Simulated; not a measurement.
# F_i (9-fold void) (−1) in a 72-atom cell of CsAlF4 (P-62m), part 2 of 2

Aim: the structure, spin and electronic states of F_i (9-fold void) in CsAlF4 (P-62m) with charge −1. The model is a cell of 72 host atoms with 1 F put in.

Plane-wave PAW DFT, PBEsol; relaxation and single points of a defect supercell at fixed charge in a uniform background.

So far: Starting point; Relaxation, PBEsol.

## (3) Single point on the relaxed structure

Level of this step: plane-wave PAW DFT, PBEsol; single point of a charged defect supercell on the structure relaxed with PBEsol.

This run also reports how far each state near the gap is spread.

The input, qm1.point/input.yaml:

```yaml
crystal:
  checkpoint: "../qm1.relax.run"
  host: checkpoint
total_charge: -1
basis:
  ecutwfc: 420
  xc_grid: 2
hamiltonian:
  xc: pbesol
kpoints:
  mp_grid: { grid: [1, 1, 1], shift: [0.25, 0.25, 0.25] }
scf:
  occupations: { method: fermi_dirac, width: 0.01 }
  max_iter: 100
output:
  forces: true
  eigenvalues: true
  charged_corrections:
    epsilon: [2.16, 2.16, 2.23]
    static_epsilon: [6.67, 6.67, 8.0]
    defect_position: [0.666667, 0.333333, 0.625]
  eigenstates: { localisation: true }
  populations: true
  band_densities: [{ bands: [v1, v1] }, { bands: [c1, c1] }]
  write_density: true
  write_potential: true
  volumetric_format: npy
  elf: true
checkpoint:
  read: "../qm1.relax.run"
  write: "../qm1.point.run"
  compress: false
  write_wavefunctions: false
  write_every: 100000
```

On the command line:

```console
$ dft run input.yaml --threads 4 --pin off --max-ram 6594MiB --backend cpu --events-out ev --progress --plain --runs-dir out
```

Numbers of over 12 decimals in the logs are rounded to 6 here.

Log:

```text
[...]
crystal.checkpoint: the structure is that of <dir>, a `relax` run, at its step 6: its result, under pbesol at a charge of -1 e; 73 atoms read, 0 with a starting moment; crystal.structure_sha256 for this input is
[...]
Crystal: 73 atoms, lattice volume = 1147.913 Å³
Basis set: ecut = 420 eV, 22453 PW (Γ), exchange–correlation on 128×128×200 points (8 copies of the dense FFT grid, shifted against one another)
Bands: 317, of which v1, the nominal top of the filled ones, is band 244 counted from 1 (243 counted from 0)
Symmetry: 1 space group operations
[...]
k-points: 1
[...]
Stability of the state it starts from, as read at its close in the unpolarized treatment: not read negative (Ritz values of 1 − χ₀K, real part plus size of imaginary part, from 1.0 to 1.4, by its mixing steps under no symmetry)
[...]
iter 1 solved again at ethr=8.59e-11 eV; its pass at ethr=3.10e-3 eV (dr2=4.19e-7 eV) is discarded
[...]
SCF iter   3: F=-112647.707282 eV  HF=-112647.707282 eV  |F-HF|=3.42e-8  |Δ(HF+E_count)|=   6.97e-8  Δρ=3.55e-6  dr2=8.43e-8  ethr=2.05e-11  ⟨swp⟩=5.0  Hψ=1773  notcnv=0
SCF 1 converged in 3 iterations: F = -112647.707282 eV  dr2 = 8.43e-8
[...]
SCF converged after 3 iterations
Free energy (F): -112647.707282 eV
[...]
Internal energy: -112647.707282 eV  (E = F + TS)
E sigma→0 (E₀):  -112647.707282 eV
Fermi energy:    6.919780 eV
[...]
--- Forces (eV/Å), atoms counted from 1 ---
  atom   1  Cs     0.00058044    -0.00104028     0.00073588
  atom   2  Cs     0.00019628     0.00182521     0.00106999
  [... 34 atoms left out ...]
  atom  37  Cs     0.00205738    -0.00772391    -0.00028254
  atom  38  Cs     0.00626907     0.00550720    -0.00028279
  atom  39  Cs    -0.01118774     0.00367472    -0.00025779
  [... 5 atoms left out ...]
  atom  45  F     -0.00069545     0.00148833    -0.00115754
  [... 3 atoms left out ...]
  atom  49  F     -0.00030321    -0.00214328    -0.00093154
  atom  50  F     -0.00646445     0.00183298    -0.00187319
  [... 12 atoms left out ...]
  atom  63  F      0.00100124     0.00249265     0.00269855
  [... 3 atoms left out ...]
  atom  67  F     -0.00170975    -0.00464214     0.00044372
  atom  68  F     -0.00526310     0.00166982     0.00114163
  [... 4 atoms left out ...]
  atom  73  F      0.00672265    -0.00280272     0.00183818
  max |Σ_I F_I| component: 8.99e-5 eV/Å
[...]
F Makov-Payne    = n/a  (the rows are of the electrons' constant alone; dft place-levels tells what screens the charge)
[...]
--- Band table (eV) ---
[...]
--- Löwdin populations: 73 sites ---
  site symbol       q [e]
     0     Cs      8.0403
     1     Cs      8.0354
  [... 34 atoms left out ...]
    36     Cs      8.0367
    37     Cs      8.0319
    38     Cs      8.0379
  [... 5 atoms left out ...]
    44      F      7.5814
  [... 3 atoms left out ...]
    48      F      7.5827
    49      F      7.5809
  [... 12 atoms left out ...]
    62      F      7.5815
  [... 3 atoms left out ...]
    66      F      7.5828
    67      F      7.5808
  [... 4 atoms left out ...]
    72      F      7.7760
  spilling = 0.005359 (of n_electrons = 488.000000)
--- Band densities, each state counted as filled ---
  window                                       electrons  max residual (eV)  cut levels
  bands: [v1, v1]                               2.000000             3.0e-9           0
  bands: [c1, c1]                               2.000000             5.9e-5           0
```

The job ended after 21 s (4 threads of Arm Neoverse V2, shared host; peak memory 2.1 GiB).

The column dr2 measures how far the density is from self-consistency, as an energy; F and HF (Harris–Foulkes) agree once it is small.

From eigenstates.tsv, first k-point; energies on the run's zero. The participation number counts the atoms that a state is spread over, of 73; bands count from 0.

```
spin  band  energy (eV)  occupation  participation  largest share on  share
both   238        1.761        2.00           12.0               F45   0.14
both   239        1.765        2.00           13.1               F68   0.15
both   240        1.768        2.00           11.5               F49   0.15
both   241        4.157        2.00            1.2               F73   0.93
both   242        4.158        2.00            1.3               F73   0.86
both   243        4.175        2.00            1.3               F73   0.86
both   244        9.662        0.00           33.8               Cs2   0.07
both   245       10.065        0.00           27.0               Cs2   0.10
both   246       10.213        0.00           45.3              Cs56   0.06
both   247       10.254        0.00           15.9               Cs3   0.11
both   248       10.328        0.00           25.7               Cs2   0.10
```

Under PBEsol at one point at (¼, ¼, ¼), the highest filled state is spread over 1 of 73 atoms, and the lowest empty one, 5.49 eV above it, is spread over 34 of 73 atoms.

Löwdin populations of the atoms near the centre, and their excess over far atoms of the same element, which can also hold differences between inequivalent host sites (the log counts sites from 0):

```
atom  distance from the centre (Å)  electrons  excess
 F73                          0.00      7.776   0.247
Cs39                          2.59      8.038  -0.001
Cs37                          2.59      8.037  -0.002
Cs38                          2.59      8.032  -0.007
 F45                          2.93      7.581   0.053
 F50                          2.93      7.581   0.052
 F49                          2.93      7.583   0.054
 F68                          2.94      7.581   0.052
```

Smooth density of the highest filled band in the ab plane at fractional z = 0.625, through the centre, with atoms of Cs and F within 0.45 Å of it.

Ten steps, logarithmic in the rise over the least value, from '0' (0.0 Å⁻³) to '9' (3.3 Å⁻³), each cell a mean:
```
00000000000000000000000000
00000000000000000000000000
00000000000000000000000000
00000000000000000000000000
00000000000000000000000000
00000000000000000000000000
00000000000000000000000000
00000000000000000000000000
01100000000000000000000000
00000000000000000000000000
00000000000000000000000000
00000000001100000000000000
00000000011001100111100000
00000000111001002333210000
00000000100010025776310000
00000000000110259997310000
00000000000001368984200000
00000000000001345542100000
00000000000001122210000000
00000000000000000000000000
00000000000000000000000000
00000000000000000000000000
00000000000000000000000000
00000000000000000000000000
```
Columns run along a (9.4 Å), rows up along b (9.4 Å). Atoms in or near the plane, at fractional coordinates: Cs at (0.97, 0.55), Cs at (0.45, 0.42), Cs at (0.58, 0.02), F at (0.22, 0.00), F at (0.00, 0.22), F at (0.78, 0.78), F at (0.67, 0.33).

Smooth density of the lowest empty band in the ab plane at fractional z = 0.625, through the centre, with atoms of Cs and F within 0.45 Å of it.

Ten steps, logarithmic in the rise over the least value, from '_' (0.00 × 1e-3 Å⁻³) to '@' (6.23 × 1e-3 Å⁻³), each cell a mean:
```
====--::##@@##::::--::..++******==..--==============
====--..====..::----....==****==..::======------====
====--::..::--------::__..::....--====--::....::--==
====--------======----::..::::--====--..==++--::--==
====--------======================--..**@@@@==::====
----::::----======================::--%%@@**::--====
::______::--====++++++++========--::--**++::--====--
--==--....--==++++++++++========--::....::--====--..
**##++::::==++++++++++====------::::::----====--..==
**##++..--==++++++++====::......::::----------..--++
++++::::==++++++++==--....::::....::::----::..::----
==::::==++++++====::..==++++==::....::::....::======
..::====++++====::::++**++++==::......______--++++--
::======++====--..++**==::==--..____....____::--::..
--==========--..--****==::::____..==++--________..::
::::::--==----__--++++==..____..++##++::____..::::--
::--..::----::__..----::....__--##**____....::::::..
%%%%--::----::......::::::..__::==::__....::::::..==
@@##::----------::------::..__________....::::..==%%
**::::--==----------------::..____......::::::..++%%
..--======----::::--------::__::--==::..::----..::::
--======--::......::----::__::==++++::..--------::--
======--..==##**::::----..::----++==..::--==========
======::++@@@@**..----::--++====++--..--============
```
Columns run along a (9.4 Å), rows up along b (9.4 Å). Atoms in or near the plane, at fractional coordinates: Cs at (0.97, 0.55), Cs at (0.45, 0.42), Cs at (0.58, 0.02), F at (0.22, 0.00), F at (0.00, 0.22), F at (0.78, 0.78), F at (0.67, 0.33).

Valence density in the ab plane at fractional z = 0.625, through the centre, with atoms of Cs and F within 0.45 Å of it. It is the smooth field of the valence electrons, not physical close to the nuclei.

Values in units of 1e0 e/Å³, 13 rows by 16 columns, each cell a mean:
```
0.0 0.1 1.6 5.4 1.3 0.1 0.1 0.7 1.0 0.9 0.5 0.1 0.0 0.0 0.0 0.0
0.0 0.1 0.2 0.2 0.1 0.0 0.1 0.3 0.4 0.2 0.1 0.1 0.6 0.9 0.2 0.0
0.0 0.0 0.0 0.0 0.0 0.0 0.0 0.0 0.0 0.0 0.1 1.3 8.4 4.0 0.2 0.0
0.2 0.2 0.1 0.0 0.0 0.0 0.0 0.0 0.0 0.0 0.2 2.1 4.4 0.7 0.1 0.1
1.0 0.8 0.2 0.0 0.0 0.0 0.0 0.0 0.0 0.1 0.1 0.2 0.1 0.1 0.2 0.8
0.7 0.8 0.1 0.0 0.0 0.0 0.1 0.3 0.5 0.3 0.1 0.0 0.0 0.2 0.9 0.5
0.8 0.2 0.0 0.0 0.0 0.2 0.7 0.9 1.1 0.5 0.1 0.1 0.1 0.4 1.0 0.9
0.1 0.0 0.0 0.0 0.1 0.7 0.8 0.4 0.9 0.3 1.0 2.0 0.5 0.3 0.5 0.4
0.5 0.3 0.1 0.0 0.2 0.7 1.0 0.8 0.4 1.0 8.3 5.6 0.4 0.1 0.1 0.1
7.0 1.2 0.1 0.0 0.1 0.2 0.2 0.1 0.1 1.0 2.5 0.6 0.1 0.0 0.2 3.0
4.1 0.3 0.0 0.0 0.0 0.0 0.0 0.0 0.1 0.3 0.4 0.2 0.1 0.1 0.6 5.3
0.1 0.0 0.0 0.3 0.7 0.2 0.0 0.1 0.6 0.9 1.0 0.5 0.1 0.1 0.2 0.4
0.0 0.0 0.7 6.8 5.2 0.4 0.1 0.5 0.9 0.3 1.0 0.4 0.0 0.0 0.0 0.0
```
Columns run along a (9.4 Å), rows up along b (9.4 Å). Atoms in or near the plane, at fractional coordinates: Cs at (0.97, 0.55), Cs at (0.45, 0.42), Cs at (0.58, 0.02), F at (0.22, 0.00), F at (0.00, 0.22), F at (0.78, 0.78), F at (0.67, 0.33).

From the caveats of place-levels on the PBEsol run of this state at one point at (¼, ¼, ¼), each cut to its opening words:

- charge −1: how wide its charge is, is not read beside other atoms or cores, and a band state would take no correction
- charge −1: the far atoms show a dipole or second moment of the defect's charge, for which the correction takes or leaves out 0.09 eV: further moments aren't read, and the [...]

## (4) Results

| Item | Value |
| --- | --- |
| charge | −1 |
| total moment | none, the run has no spin polarisation |
| energy gained in the first finished relaxation of this state as set up | 2.33 eV, from the start as set up |
| largest displacement from the places given at the start | 0.21 Å |
| neighbours of F73 | Cs 2.59, Cs 2.59, Cs 2.59, F 2.93, F 2.93, F 2.93, F 2.93, F 2.94, F 2.94 Å |
| correction by place-levels, image charge and alignment (PBEsol) | 0.16 eV |
| highest filled state at the first k-point | spread over 1 of 73 atoms |
| lowest empty state at the first k-point | 5.49 eV above it, spread over 34 of 73 atoms |

**Reading.** At charge −1 the cell relaxes by 2.33 eV from its start (a figure that depends in part on that start) in its first finished relaxation; after the last one (PBEsol) atoms stand up to 0.21 Å from the places given at the start; at the first k-point the highest filled state is spread over 1 of 73 atoms and the lowest empty one lies 5.49 eV above it. place-levels (PBEsol) holds charge −1 at 0 μB, and puts (0/−1) at 1.58 eV above the valence top, with a gap of 7.19 eV. The energy fell by 2.331 eV from the randomly displaced start; against the sites as typed, Cs38 ends farthest off, by 0.21 Å, once the mean shift is taken out. Keep in mind: one k-point off the zone centre stands for the whole zone; PBEsol makes the gap too small and tends to spread out bound carriers; spin–orbit coupling, which can matter with heavy atoms, is left out.

[Logs are printed without paths, hosts, clocks, repeated set-up lines and the standing remarks that a program may print on its own settings, such as how far it seeks lower states.]

[Hosts, paths, dates, database ids (printed as entryN), source tags and the programs' standing remarks are cut or masked in the printed files.]

[A defect's name tells the site on which it was built; relaxed atoms can leave that site.]

[For some hosts the program warned that the k-mesh of the response run may be too coarse for force constants and the static dielectric constant; such warnings are not shown here.]
